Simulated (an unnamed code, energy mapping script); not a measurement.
# Spin model of EuS from collinear orders, part 2 of 3

Wanted: the magnetic order of EuS, its couplings and an estimate of its ordering temperature, by PBE+U (6 eV).

PBE with U = 6 eV on Eu f, ortho-atomic projectors; plane waves, U on orthogonalised atomic orbitals unless named otherwise, collinear spin, no spin–orbit coupling.

So far. Step 4 (Parallel start in cell A (4 atoms)): The run ends ferromagnetic.

The database entry behind the starting cell differs from later determinations by our own check (0.1 to 0.3 % short, probably kX units), so it need not match the best structure at ambient conditions.

**5. Run 2 (compensated +−; cell A, 4 atoms)**

This order reverses 8 of the 12 neighbours at 4.21 Å, 0 of the 6 neighbours at 5.96 Å and 16 of the 24 neighbours at 7.30 Å, counted for an average magnetic atom.

input.yaml

```yaml
crystal:
  lattice:
    - [0.0, -2.9785, -2.9785]
    - [0.0, 2.9785, -2.9785]
    - [5.957, 0.0, 0.0]
  atoms:
    - { symbol: Eu, position: [0.5, 0.5, 0.5], spin: 7.0 }
    - { symbol: Eu, position: [0.0, 0.0, 0.0], spin: -7.0 }
    - { symbol: S, position: [0.5, 0.5, 0.0] }
    - { symbol: S, position: [0.0, 0.0, 0.5] }
magnetization:
  spin_polarized: true
kpoints:
  mp_grid: { grid: [6, 6, 5] }
hamiltonian:
  xc: pbe
  hubbard:
    sites:
      - { species: Eu, l: f, u_eff: 6.0 }
      - { site: 0, l: f, u_eff: 6.0, starting_ns: [{ spin: up, occupation_matrix: eu1_major }, { spin: down, occupation_matrix: eu1_minor }] }
      - { site: 1, l: f, u_eff: 6.0, starting_ns: [{ spin: up, occupation_matrix: eu1_minor }, { spin: down, occupation_matrix: eu1_major }] }
    projectors: ortho-atomic
    occupation_matrices:
      eu1_major:
        matrix:
          - [0.992, 0.0, 0.0, 0.0, 0.0, 0.0, 0.0]
          - [0.0, 0.994, 0.0, 0.0, 0.0, 0.001, 0.0]
          - [0.0, 0.0, 0.994, 0.0, 0.0, 0.0, -0.001]
          - [0.0, 0.0, 0.0, 0.995, 0.0, 0.0, 0.0]
          - [0.0, 0.0, 0.0, 0.0, 0.995, 0.0, 0.0]
          - [0.0, 0.001, 0.0, 0.0, 0.0, 0.993, 0.0]
          - [0.0, 0.0, -0.001, 0.0, 0.0, 0.0, 0.993]
      eu1_minor:
        matrix:
          - [0.003, 0.0, 0.0, 0.0, 0.0, 0.0, 0.0]
          - [0.0, 0.002, 0.0, 0.0, 0.0, -0.001, 0.0]
          - [0.0, 0.0, 0.002, 0.0, 0.0, 0.0, 0.001]
          - [0.0, 0.0, 0.0, 0.001, 0.0, 0.0, 0.0]
          - [0.0, 0.0, 0.0, 0.0, 0.001, 0.0, 0.0]
          - [0.0, -0.001, 0.0, 0.0, 0.0, 0.002, 0.0]
          - [0.0, 0.0, 0.001, 0.0, 0.0, 0.0, 0.002]
scf:
  occupations: { method: fermi_dirac, width: 0.05 }
output:
  eigenvalues: true
  write_density: true
  write_potential: true
  elf: true
  volumetric_format: npy
```

Started as:

```
dft run input.yaml --threads 4 --pin off --max-ram 8192MiB --backend cpu --events-out ev --progress --plain --runs-dir out
```

Numbers of over 12 decimals in the logs are rounded to 6 here.

What it wrote:

```text
[...]
Crystal: 4 atoms, lattice volume = 105.695 Å³
Basis set: ecut = 420 eV, 2071 PW (Γ)
Bands: 36, of which v1, the nominal top of the filled ones, is band 23 counted from 1 (22 counted from 0)
Symmetry: 8 space group operations
k-points: 39 of 180
[...]
Starting moments: Σ|m| = 14 μB on 2 of 4 sites
[...]
SCF iter   1: F=—  HF=-19341.763113 eV  |F-HF|=—  |Δ(HF+E_count)|=         —  Δρ=2.52e-1 (↑2.52e-1 ↓2.52e-1)  dr2=6.18e0  dr2_m=5.99e1  M=0.000 μB ∫|m|=14.350 μB  β_m=1.00  ethr=3.10e-3  ⟨swp⟩=5.9  Hψ=5735  notcnv=0  defer=10
[...]
SCF iter  16: F=-19345.113290 eV  HF=-19345.113290 eV  |F-HF|=4.73e-11  |Δ(HF+E_count)|=   2.79e-7  Δρ=9.45e-7 (↑9.45e-7 ↓9.45e-7)  dr2=2.16e-9  dr2_m=4.06e-10  M=0.000 μB ∫|m|=14.101 μB  ethr=2.17e-10  ⟨swp⟩=15.2  Hψ=9366  notcnv=0
SCF 1 converged in 16 iterations: F = -19345.113290 eV  dr2 = 2.16e-9
[...]
SCF converged after 16 iterations
Magnetization: 0.0000 μB (23.0000 up, 23.0000 down)
Absolute magnetization: 14.1004 μB (∫|ρ↑−ρ↓|, with the PAW one-centre terms)
[...]
Per-site moments (μB) at R_I (Å): [(6.868262, 1.22863125), (-6.868262, 1.22863125), (0.022490, 1.22863125), (-0.022490, 1.22863125)]
Free energy (F): -19345.113290 eV
[...]
Internal energy: -19345.113289 eV  (E = F + TS)
E sigma→0 (E₀):  -19345.113289 eV
Entropy (-TS):   -0.000001 eV (-0.000 meV/atom)
Fermi energy:    9.385799 eV
[...]
--- Specified on-site occupations, and those of the state reported ---
  electrons in the specified blocks: 13.9380 specified, 13.9382 found
[...]
--- Band table (eV; the first three rows and the last of 78) ---
  k-point 0 ↑: bands = [... 19 lower, 8.2770, 8.7171, 8.8368, 8.8368, 9.9081, 11.5197, 11.8994, 11.8994, ... 9 higher]
  k-point 1 ↑: bands = [... 19 lower, 8.2175, 8.4148, 8.7865, 8.7865, 10.0364, 11.7100, 11.9260, 12.3197, ... 9 higher]
  k-point 2 ↑: bands = [... 19 lower, 8.1145, 8.2270, 8.7297, 8.7297, 10.3586, 11.1894, 12.4155, 12.9655, ... 9 higher]
  k-point 38 ↓: bands = [... 19 lower, 8.1394, 8.1394, 8.1531, 8.2796, 11.7415, 11.7415, 13.4774, 13.4774, ... 9 higher]
Occupation matrices written to <dir>
```

Run time: 3.7 s. Hardware: 4 threads of Arm Neoverse V2, shared host; peak memory 0.59 GiB.

Spin moment in the sphere by atom:

```
atom  spin moment in the sphere (μB)
 Eu1                            6.87
 Eu2                           -6.87
  S3                            0.02
  S4                           -0.02
```

The run ends antiferromagnetic, 6.78 meV a magnetic atom above the parallel order of its cell.

Spin density in the ac plane of the conventional cell at fractional y = 0.000, with atoms of Eu and S within 0.2 Å of it.

Ten even steps from '0' (-14 e/Å³) to '9' (15 e/Å³), each cell a mean:
```
13444444444444442
44444444444444444
44444444444444444
44444444444444444
44444444444444444
44444444544444444
44444445555444444
44444456875444444
44444456985544444
44444455665444444
44444445554444444
44444444444444444
44444444444444444
44444444444444444
44444444444444444
34444444444444443
03444444444444441
```
Columns run along a (6.0 Å), rows up along c (6.0 Å), edges of the conventional cell, whose origin can differ from the input's. Atoms in or near the plane, at fractional coordinates: Eu at (0.50, 0.50), Eu at (0.00, 0.00), S at (0.00, 0.50), S at (0.50, 0.00).

ELF in the ac plane of the conventional cell at fractional y = 0.000, with atoms of Eu and S within 0.2 Å of it. It is the smooth field of the valence electrons, not physical close to the nuclei.

Ten even steps from '0' (0.05) to '9' (0.85), each cell a mean:
```
37832797249941685
88611799899940378
65201589999720146
11000234544310001
44310001110001244
99851025653003799
89971168887304999
27972387358615994
06972386038615982
58972278678514997
99961047886203899
87630002331002577
22100011221100112
32000367777510013
87401699999830268
78722798679941587
06832895028941683
```
Columns run along a (6.0 Å), rows up along c (6.0 Å), edges of the conventional cell, whose origin can differ from the input's. Atoms in or near the plane, at fractional coordinates: Eu at (0.50, 0.50), Eu at (0.00, 0.00), S at (0.00, 0.50), S at (0.50, 0.00).

**6. A changed input**

The input is changed once more, to see how this run answers a poor choice.

input.yaml: that of step 5 with these lines changed.

```diff
@@ -42,8 +42,4 @@
 scf:
-  occupations: { method: fermi_dirac, width: 0.05 }
+  max_iter: 50
 output:
   eigenvalues: true
-  write_density: true
-  write_potential: true
-  elf: true
-  volumetric_format: npy
```

What it wrote:

```text
Error: YAML parse error: `scf.occupations.method` is required: fixed only where the cell keeps a band gap throughout the run, explicit beside scf.occupations.values (under evaluate: without them), else a smearing such as fermi_dirac (scf.occupations.width is optional; its entry in the input reference gives the default)
```

It took 0.02 s on 4 threads; peak memory 0.024 GiB.

The program refused the input before any cycle.

The program's message: “Error: YAML parse error: `scf.occupations.method` is required: fixed only where the cell keeps a band gap throughout the run, explicit beside scf.occupations.values (under evaluate: without them), els …”

The change that led to it: scf.occupations = null.

**7. Order 3: parallel, cell B of 4 atoms**

A new cell needs its own zero of energy.

This run holds the same structure in another cell (c 5.957 → 7.296 Å, α 90.0 → 73.2°, β 90.0 → 73.2°, γ 90.0 → 60.0°).

input.yaml: that of step 6 with these lines changed.

```diff
@@ -3,9 +3,9 @@
     - [0.0, -2.9785, -2.9785]
-    - [0.0, 2.9785, -2.9785]
-    - [5.957, 0.0, 0.0]
+    - [-2.9785, 0.0, -2.9785]
+    - [2.9785, 2.9785, -5.957]
   atoms:
     - { symbol: Eu, position: [0.5, 0.5, 0.5], spin: 7.0 }
-    - { symbol: Eu, position: [0.0, 0.0, 0.0], spin: -7.0 }
-    - { symbol: S, position: [0.5, 0.5, 0.0] }
-    - { symbol: S, position: [0.0, 0.0, 0.5] }
+    - { symbol: Eu, position: [0.0, 0.0, 0.0], spin: 7.0 }
+    - { symbol: S, position: [0.75, 0.75, 0.75] }
+    - { symbol: S, position: [0.25, 0.25, 0.25] }
 magnetization:
@@ -13,3 +13,3 @@
 kpoints:
-  mp_grid: { grid: [6, 6, 5] }
+  mp_grid: { grid: [7, 7, 7] }
 hamiltonian:
@@ -20,3 +20,3 @@
       - { site: 0, l: f, u_eff: 6.0, starting_ns: [{ spin: up, occupation_matrix: eu1_major }, { spin: down, occupation_matrix: eu1_minor }] }
-      - { site: 1, l: f, u_eff: 6.0, starting_ns: [{ spin: up, occupation_matrix: eu1_minor }, { spin: down, occupation_matrix: eu1_major }] }
+      - { site: 1, l: f, u_eff: 6.0, starting_ns: [{ spin: up, occupation_matrix: eu1_major }, { spin: down, occupation_matrix: eu1_minor }] }
     projectors: ortho-atomic
@@ -42,3 +42,3 @@
 scf:
-  max_iter: 50
+  occupations: { method: fermi_dirac, width: 0.05 }
 output:
```

What it wrote:

```text
[...]
Crystal: 4 atoms, lattice volume = 105.695 Å³
Basis set: ecut = 420 eV, 2093 PW (Γ)
Bands: 36, of which v1, the nominal top of the filled ones, is band 23 counted from 1 (22 counted from 0)
Symmetry: 8 space group operations
k-points: 100 of 343
[...]
Starting moments: Σ|m| = 14 μB on 2 of 4 sites
[...]
k-point 0 ↑: bands = [... 19 lower, 7.9936, 8.1012, 8.1012, 8.1346, 8.1360, 8.1362, 8.1362, 8.1412, ... 9 higher]
  k-point 1 ↑: bands = [... 19 lower, 8.0009, 8.1215, 8.1215, 8.1281, 8.1281, 8.1364, 8.1410, 8.1426, ... 9 higher]
  k-point 2 ↑: bands = [... 19 lower, 8.0201, 8.1061, 8.1062, 8.1371, 8.1402, 8.1754, 8.1877, 8.1877, ... 9 higher]
  k-point 99 ↓: bands = [... 19 lower, 14.1671, 14.7340, 15.0280, 15.5365, 16.0169, 16.2278, 16.3644, 16.7552, ... 9 higher]
Occupation matrices written to <dir>
[key lines of the parts left out:]
SCF converged after 12 iterations
Magnetization: 14.0000 μB (30.0000 up, 16.0000 down)
Free energy (F): -19345.127528 eV
Fermi energy:    9.393857 eV
```

Run time: 16 s. Hardware: 4 threads; peak memory 0.91 GiB; 56 s of CPU time.

The run ends ferromagnetic. For each magnetic atom its energy differs from the parallel run of the first cell by -0.33 meV, an error that one common reference would have brought in.

**8. Order 4: compensated +−, cell B of 4 atoms**

This order reverses 6 of the 12 neighbours at 4.21 Å, 6 of the 6 neighbours at 5.96 Å and 12 of the 24 neighbours at 7.30 Å, counted for an average magnetic atom.

input.yaml: that of step 7 with these lines changed.

```diff
@@ -7,3 +7,3 @@
     - { symbol: Eu, position: [0.5, 0.5, 0.5], spin: 7.0 }
-    - { symbol: Eu, position: [0.0, 0.0, 0.0], spin: 7.0 }
+    - { symbol: Eu, position: [0.0, 0.0, 0.0], spin: -7.0 }
     - { symbol: S, position: [0.75, 0.75, 0.75] }
@@ -20,3 +20,3 @@
       - { site: 0, l: f, u_eff: 6.0, starting_ns: [{ spin: up, occupation_matrix: eu1_major }, { spin: down, occupation_matrix: eu1_minor }] }
-      - { site: 1, l: f, u_eff: 6.0, starting_ns: [{ spin: up, occupation_matrix: eu1_major }, { spin: down, occupation_matrix: eu1_minor }] }
+      - { site: 1, l: f, u_eff: 6.0, starting_ns: [{ spin: up, occupation_matrix: eu1_minor }, { spin: down, occupation_matrix: eu1_major }] }
     projectors: ortho-atomic
```

What it wrote:

```text
[...]
Crystal: 4 atoms, lattice volume = 105.695 Å³
Basis set: ecut = 420 eV, 2093 PW (Γ)
Bands: 36, of which v1, the nominal top of the filled ones, is band 23 counted from 1 (22 counted from 0)
Symmetry: 4 space group operations
k-points: 100 of 343
[...]
Starting moments: Σ|m| = 14 μB on 2 of 4 sites
[...]
k-point 1 ↑: bands = [... 19 lower, 8.1610, 8.6060, 8.6725, 8.6725, 11.7374, 11.9556, 11.9741, 11.9741, ... 9 higher]
  k-point 2 ↑: bands = [... 19 lower, 8.1610, 8.4440, 8.5489, 8.5489, 11.8341, 12.2084, 12.2085, 12.4753, ... 9 higher]
  k-point 99 ↓: bands = [... 19 lower, 8.1138, 8.1210, 8.2056, 8.2646, 11.5476, 12.4254, 13.5504, 13.8253, ... 9 higher]
Occupation matrices written to <dir>
[key lines of the parts left out:]
SCF converged after 12 iterations
Magnetization: 0.0000 μB (23.0000 up, 23.0000 down)
Free energy (F): -19345.119285 eV
Fermi energy:    9.363718 eV
```

It took 7.1 s on 4 threads; peak memory 0.89 GiB.

The run ends antiferromagnetic, 4.12 meV a magnetic atom above the parallel order of its cell.

**9. Parallel start in cell C (6 atoms)**

The parallel order again, as the reference for this cell.

input.yaml: that of step 8 with these lines changed.

```diff
@@ -2,10 +2,12 @@
   lattice:
-    - [0.0, -2.9785, -2.9785]
+    - [0.0, 2.9785, 2.9785]
     - [-2.9785, 0.0, -2.9785]
-    - [2.9785, 2.9785, -5.957]
+    - [-5.957, -5.957, 5.957]
   atoms:
-    - { symbol: Eu, position: [0.5, 0.5, 0.5], spin: 7.0 }
-    - { symbol: Eu, position: [0.0, 0.0, 0.0], spin: -7.0 }
-    - { symbol: S, position: [0.75, 0.75, 0.75] }
-    - { symbol: S, position: [0.25, 0.25, 0.25] }
+    - { symbol: Eu, position: [0.0, 0.0, 0.0], spin: 7.0 }
+    - { symbol: Eu, position: [0.333333333, 0.666666667, 0.666666667], spin: 7.0 }
+    - { symbol: Eu, position: [0.666666667, 0.333333333, 0.333333333], spin: 7.0 }
+    - { symbol: S, position: [0.666666667, 0.333333333, 0.833333333] }
+    - { symbol: S, position: [0.0, 0.0, 0.5] }
+    - { symbol: S, position: [0.333333333, 0.666666667, 0.166666667] }
 magnetization:
@@ -13,3 +15,3 @@
 kpoints:
-  mp_grid: { grid: [7, 7, 7] }
+  mp_grid: { grid: [7, 7, 3] }
 hamiltonian:
@@ -20,3 +22,4 @@
       - { site: 0, l: f, u_eff: 6.0, starting_ns: [{ spin: up, occupation_matrix: eu1_major }, { spin: down, occupation_matrix: eu1_minor }] }
-      - { site: 1, l: f, u_eff: 6.0, starting_ns: [{ spin: up, occupation_matrix: eu1_minor }, { spin: down, occupation_matrix: eu1_major }] }
+      - { site: 1, l: f, u_eff: 6.0, starting_ns: [{ spin: up, occupation_matrix: eu1_major }, { spin: down, occupation_matrix: eu1_minor }] }
+      - { site: 2, l: f, u_eff: 6.0, starting_ns: [{ spin: up, occupation_matrix: eu1_major }, { spin: down, occupation_matrix: eu1_minor }] }
     projectors: ortho-atomic
```

What it wrote:

```text
[...]
Crystal: 6 atoms, lattice volume = 158.542 Å³
Basis set: ecut = 420 eV, 3125 PW (Γ)
Bands: 54, of which v1, the nominal top of the filled ones, is band 35 counted from 1 (34 counted from 0)
Symmetry: 12 space group operations
k-points: 44 of 147
[...]
Starting moments: Σ|m| = 21 μB on 3 of 6 sites
[...]
k-point 0 ↑: bands = [... 31 lower, 8.1361, 8.1363, 8.1363, 8.1399, 8.1399, 8.1952, 8.1952, 8.2221, ... 15 higher]
  k-point 1 ↑: bands = [... 31 lower, 8.1134, 8.1134, 8.1173, 8.1173, 8.1368, 8.1383, 8.1394, 8.1411, ... 15 higher]
  k-point 2 ↑: bands = [... 31 lower, 8.1076, 8.1129, 8.1154, 8.1181, 8.1336, 8.1342, 8.1822, 8.1896, ... 15 higher]
  k-point 43 ↓: bands = [... 31 lower, 14.7611, 14.9283, 15.5602, 15.5851, 16.0584, 16.1669, 16.1672, 16.2458, ... 15 higher]
Occupation matrices written to <dir>
[key lines of the parts left out:]
SCF converged after 12 iterations
Magnetization: 21.0000 μB (45.0000 up, 24.0000 down)
Free energy (F): -29017.691408 eV
Fermi energy:    9.414417 eV
```

Wall time 20 s (4 threads); peak memory 0.98 GiB.

The run ends ferromagnetic. For each magnetic atom its energy differs from the parallel run of the first cell by -0.37 meV, an error that one common reference would have brought in.

**10. Uncompensated ++− start in cell C (6 atoms)**

This order reverses 4 of the 12 neighbours at 4.21 Å, 4 of the 6 neighbours at 5.96 Å and 12 of the 24 neighbours at 7.30 Å, counted for an average magnetic atom.

input.yaml: that of step 9 with these lines changed.

```diff
@@ -8,3 +8,3 @@
     - { symbol: Eu, position: [0.333333333, 0.666666667, 0.666666667], spin: 7.0 }
-    - { symbol: Eu, position: [0.666666667, 0.333333333, 0.333333333], spin: 7.0 }
+    - { symbol: Eu, position: [0.666666667, 0.333333333, 0.333333333], spin: -7.0 }
     - { symbol: S, position: [0.666666667, 0.333333333, 0.833333333] }
@@ -23,3 +23,3 @@
       - { site: 1, l: f, u_eff: 6.0, starting_ns: [{ spin: up, occupation_matrix: eu1_major }, { spin: down, occupation_matrix: eu1_minor }] }
-      - { site: 2, l: f, u_eff: 6.0, starting_ns: [{ spin: up, occupation_matrix: eu1_major }, { spin: down, occupation_matrix: eu1_minor }] }
+      - { site: 2, l: f, u_eff: 6.0, starting_ns: [{ spin: up, occupation_matrix: eu1_minor }, { spin: down, occupation_matrix: eu1_major }] }
     projectors: ortho-atomic
```

What it wrote:

```text
[...]
Crystal: 6 atoms, lattice volume = 158.542 Å³
Basis set: ecut = 420 eV, 3125 PW (Γ)
Bands: 54, of which v1, the nominal top of the filled ones, is band 35 counted from 1 (34 counted from 0)
Symmetry: 4 space group operations
k-points: 44 of 147
[...]
Starting moments: Σ|m| = 21 μB on 3 of 6 sites
[...]
k-point 0 ↑: bands = [... 31 lower, 8.1518, 8.2096, 8.2424, 8.2424, 8.8511, 8.8678, 8.8678, 11.4584, ... 15 higher]
  k-point 1 ↑: bands = [... 31 lower, 8.1518, 8.2469, 8.3109, 8.3109, 8.6341, 8.7383, 8.7383, 11.6705, ... 15 higher]
  k-point 2 ↑: bands = [... 31 lower, 8.1584, 8.2204, 8.2231, 8.2651, 8.5076, 8.6422, 8.6897, 11.5535, ... 15 higher]
  k-point 43 ↓: bands = [... 31 lower, 10.2636, 11.6886, 13.0898, 13.9801, 14.0788, 14.1778, 14.3802, 14.4990, ... 15 higher]
Occupation matrices written to <dir>
[key lines of the parts left out:]
SCF converged after 13 iterations
Magnetization: 7.0000 μB (38.0000 up, 31.0000 down)
Free energy (F): -29017.683020 eV
Fermi energy:    9.394032 eV
```

Run time: 17 s. Hardware: 4 threads; peak memory 1 GiB.

The run ends ferrimagnetic, 2.79 meV a magnetic atom above the parallel order of its cell.

**11. Parallel start in cell D (6 atoms)**

The parallel order again, as the reference for this cell.

This run holds the same structure in another cell (b 4.212 → 5.957 Å, c 10.318 → 7.296 Å, α 90.0 → 114.1°, β 90.0 → 106.8°, γ 120.0 → 90.0°).

input.yaml: that of step 10 with these lines changed.

```diff
@@ -2,12 +2,12 @@
   lattice:
-    - [0.0, 2.9785, 2.9785]
-    - [-2.9785, 0.0, -2.9785]
-    - [-5.957, -5.957, 5.957]
+    - [0.0, -2.9785, -2.9785]
+    - [-5.957, 0.0, 0.0]
+    - [2.9785, 5.957, -2.9785]
   atoms:
+    - { symbol: Eu, position: [0.666666667, 0.666666667, 0.333333333], spin: 7.0 }
+    - { symbol: Eu, position: [0.333333333, 0.333333333, 0.666666667], spin: 7.0 }
     - { symbol: Eu, position: [0.0, 0.0, 0.0], spin: 7.0 }
-    - { symbol: Eu, position: [0.333333333, 0.666666667, 0.666666667], spin: 7.0 }
-    - { symbol: Eu, position: [0.666666667, 0.333333333, 0.333333333], spin: -7.0 }
-    - { symbol: S, position: [0.666666667, 0.333333333, 0.833333333] }
-    - { symbol: S, position: [0.0, 0.0, 0.5] }
-    - { symbol: S, position: [0.333333333, 0.666666667, 0.166666667] }
+    - { symbol: S, position: [0.666666667, 0.166666667, 0.333333333] }
+    - { symbol: S, position: [0.333333333, 0.833333333, 0.666666667] }
+    - { symbol: S, position: [0.0, 0.5, 0.0] }
 magnetization:
@@ -15,3 +15,3 @@
 kpoints:
-  mp_grid: { grid: [7, 7, 3] }
+  mp_grid: { grid: [7, 7, 7] }
 hamiltonian:
@@ -23,3 +23,3 @@
       - { site: 1, l: f, u_eff: 6.0, starting_ns: [{ spin: up, occupation_matrix: eu1_major }, { spin: down, occupation_matrix: eu1_minor }] }
-      - { site: 2, l: f, u_eff: 6.0, starting_ns: [{ spin: up, occupation_matrix: eu1_minor }, { spin: down, occupation_matrix: eu1_major }] }
+      - { site: 2, l: f, u_eff: 6.0, starting_ns: [{ spin: up, occupation_matrix: eu1_major }, { spin: down, occupation_matrix: eu1_minor }] }
     projectors: ortho-atomic
```

What it wrote:

```text
[...]
Crystal: 6 atoms, lattice volume = 158.542 Å³
Basis set: ecut = 420 eV, 3099 PW (Γ)
Bands: 54, of which v1, the nominal top of the filled ones, is band 35 counted from 1 (34 counted from 0)
Symmetry: 12 space group operations
k-points: 100 of 343
[...]
Starting moments: Σ|m| = 21 μB on 3 of 6 sites
[...]
k-point 0 ↑: bands = [... 31 lower, 8.0927, 8.0927, 8.0985, 8.0985, 8.1300, 8.1300, 8.1359, 8.1360, ... 15 higher]
  k-point 1 ↑: bands = [... 31 lower, 8.0854, 8.1010, 8.1108, 8.1246, 8.1249, 8.1292, 8.1348, 8.1458, ... 15 higher]
  k-point 2 ↑: bands = [... 31 lower, 8.0801, 8.0957, 8.1047, 8.1098, 8.1110, 8.1313, 8.1678, 8.1795, ... 15 higher]
  k-point 99 ↓: bands = [... 31 lower, 14.9684, 15.0180, 15.4858, 15.5563, 15.6710, 16.1109, 16.4385, 16.5615, ... 15 higher]
Occupation matrices written to <dir>
[key lines of the parts left out:]
SCF converged after 13 iterations
Magnetization: 21.0000 μB (45.0000 up, 24.0000 down)
Free energy (F): -29017.691616 eV
Fermi energy:    9.394390 eV
```

Elapsed: 57 s, on 4 threads; peak memory 1.6 GiB.

The run ends ferromagnetic. For each magnetic atom its energy differs from the parallel run of the first cell by -0.44 meV, an error that one common reference would have brought in.

(Part 2 of 3 ends here.)

[Logs and program files are shortened in this print: banners, set-up blocks, solver, clock and traceback lines can be left out without a mark of their own.]

[Logs are printed without paths, hosts, clocks, repeated set-up lines and the standing remarks that a program may print on its own settings, such as how far it seeks lower states.]

[Hosts, paths, dates, database ids (printed as entryN), source tags and the programs' standing remarks are cut or masked in the printed files.]

[Where a cell is said to come from a database of computed structures, the database is the Materials Project.]
